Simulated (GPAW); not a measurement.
# Energy-loss spectra of W at finite momentum

What would EELS show for W at finite q?

Method: DFT, PBE, plane-wave PAW (GPAW data sets), scalar-relativistic, RPA, finite momentum transfer, in GPAW 26.7.0.

Report form: the programs' logs are mostly left out.

**1. Starting point**

Symmetry: Im-3m, No. 229, cubic system. The conventional cell has a = 3.165 Å, b = 3.165 Å, c = 3.165 Å, α = 90.00°, β = 90.00°, γ = 90.00°. Nearest to W lie 8 W at 2.74 Å.

Structure file:

```cif
data_structure
_symmetry_space_group_name_H-M 'P 1'
_symmetry_Int_Tables_number 1
_cell_length_a 2.7407
_cell_length_b 2.7407
_cell_length_c 2.7407
_cell_angle_alpha 109.471
_cell_angle_beta 109.471
_cell_angle_gamma 109.471
_cell_volume 15.85
loop_
_atom_site_label
_atom_site_type_symbol
_atom_site_fract_x
_atom_site_fract_y
_atom_site_fract_z
_atom_site_occupancy
W1 W 0.00000 0.00000 0.00000 1
```

**2. Ground state**

First the ground state: is it a metal or has it a gap?

This step: DFT, PBE, plane-wave PAW (GPAW data sets), scalar-relativistic, ground state (GPAW 26.7.0).

gs.py reads:

```python
from ase import Atoms
from ase.dft.bandgap import bandgap
from gpaw import GPAW, PW, FermiDirac

atoms = Atoms(['W'],
              cell=[[-1.582345000000, 1.582345000000, 1.582345000000],
                    [1.582345000000, -1.582345000000, 1.582345000000],
                    [1.582345000000, 1.582345000000, -1.582345000000]],
              scaled_positions=[[0.000000000000, 0.000000000000, 0.000000000000]],
              pbc=[True, True, True])
atoms.calc = GPAW(mode=PW(500), xc='PBE', kpts={'size': (10, 10, 10), 'gamma': True},
                  occupations=FermiDirac(0.05), maxiter=150, txt='gs.txt')
print('energy (eV)', atoms.get_potential_energy())
print('Fermi level (eV)', atoms.calc.get_fermi_level())
print('valence electrons', atoms.calc.get_number_of_electrons())
print('gap (eV)', bandgap(atoms.calc, output=None)[0])
print('direct gap (eV)', bandgap(atoms.calc, direct=True, output=None)[0])
atoms.calc.write('gs.gpw')
```

Run with:

```sh
$ OMP_NUM_THREADS=1 python gs.py
```

Wall time 4.7 s (1 thread of AMD EPYC 7R13 (Zen 3), shared host); peak memory 0.13 GiB.

Numbers from this step:

| Item | Value |
| --- | --- |
| energy | -11.57 eV |
| Fermi energy | 14.77 eV |
| electrons | 14 |

There are states at the Fermi level within the smearing, so the occupations stay smeared.

**3. Bands for the response**

At the fixed density, many empty bands are solved on the mesh of the response, since the spectrum sums over them.

This step: DFT, PBE, plane-wave PAW (GPAW data sets), scalar-relativistic, bands at fixed density (GPAW 26.7.0).

nscf.py reads:

```python
from ase.dft.bandgap import bandgap
from gpaw import GPAW, FermiDirac

calc = GPAW('gs.gpw').fixed_density(kpts={'size': (22, 22, 22), 'gamma': True}, nbands=24, convergence={'bands': 18},
                                    occupations=FermiDirac(0.05), txt='nscf.txt')
print('gap (eV)', bandgap(calc, output=None)[0])
print('direct gap (eV)', bandgap(calc, direct=True, output=None)[0])
print('top band over the Fermi level (eV)', min(calc.get_eigenvalues(kpt=k)[17] for k in range(len(calc.get_ibz_k_points()))) - calc.get_fermi_level())
calc.write('full.gpw', mode='all')
```

Run with:

```sh
$ OMP_NUM_THREADS=1 python nscf.py
```

It took 25 s on 1 thread; peak memory 0.2 GiB.

**4. Loss at finite momentum**

The inverse dielectric function at finite momentum is what electrons and inelastic X-rays measure.

This step: DFT, PBE, plane-wave PAW (GPAW data sets), scalar-relativistic, RPA, finite momentum transfer (GPAW 26.7.0).

eels.py reads:

```python
import numpy as np
from gpaw.response.df import DielectricFunction

df = DielectricFunction('full.gpw', frequencies={'type': 'nonlinear', 'domega0': 0.03, 'omega2': 8},
                        ecut=50,
                        eta=0.15,
                        nbands=18,
                        txt='df.txt')
for i, q_c in enumerate([[0.0454545455, 0.0000000000, 0.0000000000], [0.0909090909, 0.0000000000, 0.0000000000], [0.1363636364, 0.0000000000, 0.0000000000], [0.1818181818, 0.0000000000, 0.0000000000], [0.2727272727, 0.0000000000, 0.0000000000], [0.3636363636, 0.0000000000, 0.0000000000]]):
    df.get_eels_spectrum(xc='RPA', q_c=np.array(q_c), filename=f'eels_{i}.csv')
```

Run with:

```sh
$ OMP_NUM_THREADS=1 python eels.py
```

The job ended after 2.1 min (1 thread; peak memory 0.19 GiB).

Numbers from this step:

- centre of weight of the strongest loss peak in the window: 26.08 eV

The loss function −Im 1/ε(q,E) has structure finer than the step of the table below, so its rows give means over 2 eV, whole bins alone (the curve runs from 0 to 28.9 eV). Peaks (eV: height): q = 0.13 Å⁻¹ 26.1: 4.21; q = 0.26 Å⁻¹ 26.6: 3.85; q = 0.38 Å⁻¹ 25.1: 3.20, 26.6: 3.50; q = 0.51 Å⁻¹ 27.1: 3.08; q = 0.77 Å⁻¹ 28.2: 2.26.

The momentum lies along (0.00, 0.71, 0.71); shown as far as the bands summed reach, 29 eV. The loss function −Im 1/ε(q,E) by energy loss; means over each step:

| energy loss (eV) | q = 0.13 Å⁻¹ | q = 0.26 Å⁻¹ | q = 0.38 Å⁻¹ | q = 0.51 Å⁻¹ | q = 0.77 Å⁻¹ | q = 1.02 Å⁻¹ |
| --- | --- | --- | --- | --- | --- | --- |
| 2 | 0.0334 | 0.0256 | 0.0218 | 0.0201 | 0.0193 | 0.0221 |
| 4 | 0.0481 | 0.0462 | 0.0416 | 0.0405 | 0.0482 | 0.0600 |
| 6 | 0.0479 | 0.0517 | 0.0568 | 0.0612 | 0.0762 | 0.0948 |
| 8 | 0.123 | 0.120 | 0.117 | 0.115 | 0.125 | 0.136 |
| 10 | 0.224 | 0.242 | 0.260 | 0.264 | 0.251 | 0.245 |
| 12 | 0.219 | 0.227 | 0.246 | 0.285 | 0.330 | 0.301 |
| 14 | 0.329 | 0.326 | 0.315 | 0.288 | 0.259 | 0.260 |
| 16 | 0.429 | 0.404 | 0.373 | 0.346 | 0.295 | 0.282 |
| 18 | 0.360 | 0.354 | 0.350 | 0.352 | 0.354 | 0.338 |
| 20 | 0.425 | 0.451 | 0.476 | 0.494 | 0.502 | 0.493 |
| 22 | 0.914 | 0.919 | 0.922 | 0.909 | 0.817 | 0.728 |
| 24 | 1.99 | 1.97 | 1.89 | 1.76 | 1.46 | 1.11 |
| 26 | 3.96 | 3.62 | 3.17 | 2.71 | 2.02 | 1.45 |

**5. Results**

```yaml
centre_of_weight_of_the_strongest_loss_peak_in_the_window: 26.1 eV
```

At q = 0.13 Å⁻¹ the loss function has distinct maxima near 26.1 eV. Heights and fine structure depend on the k-mesh and the broadening typed. Spin-orbit coupling is left out although heavy atoms are present. The window ends at 29 eV, and stronger loss can lie above it. 

[Machine, clock and banner lines and Python warnings are left out of the logs.]

[Logs are printed without paths, hosts, clocks, repeated set-up lines and the standing remarks that a program may print on its own settings, such as how far it seeks lower states.]

[Hosts, paths, dates, database ids (printed as entryN), source tags and the programs' standing remarks are cut or masked in the printed files.]
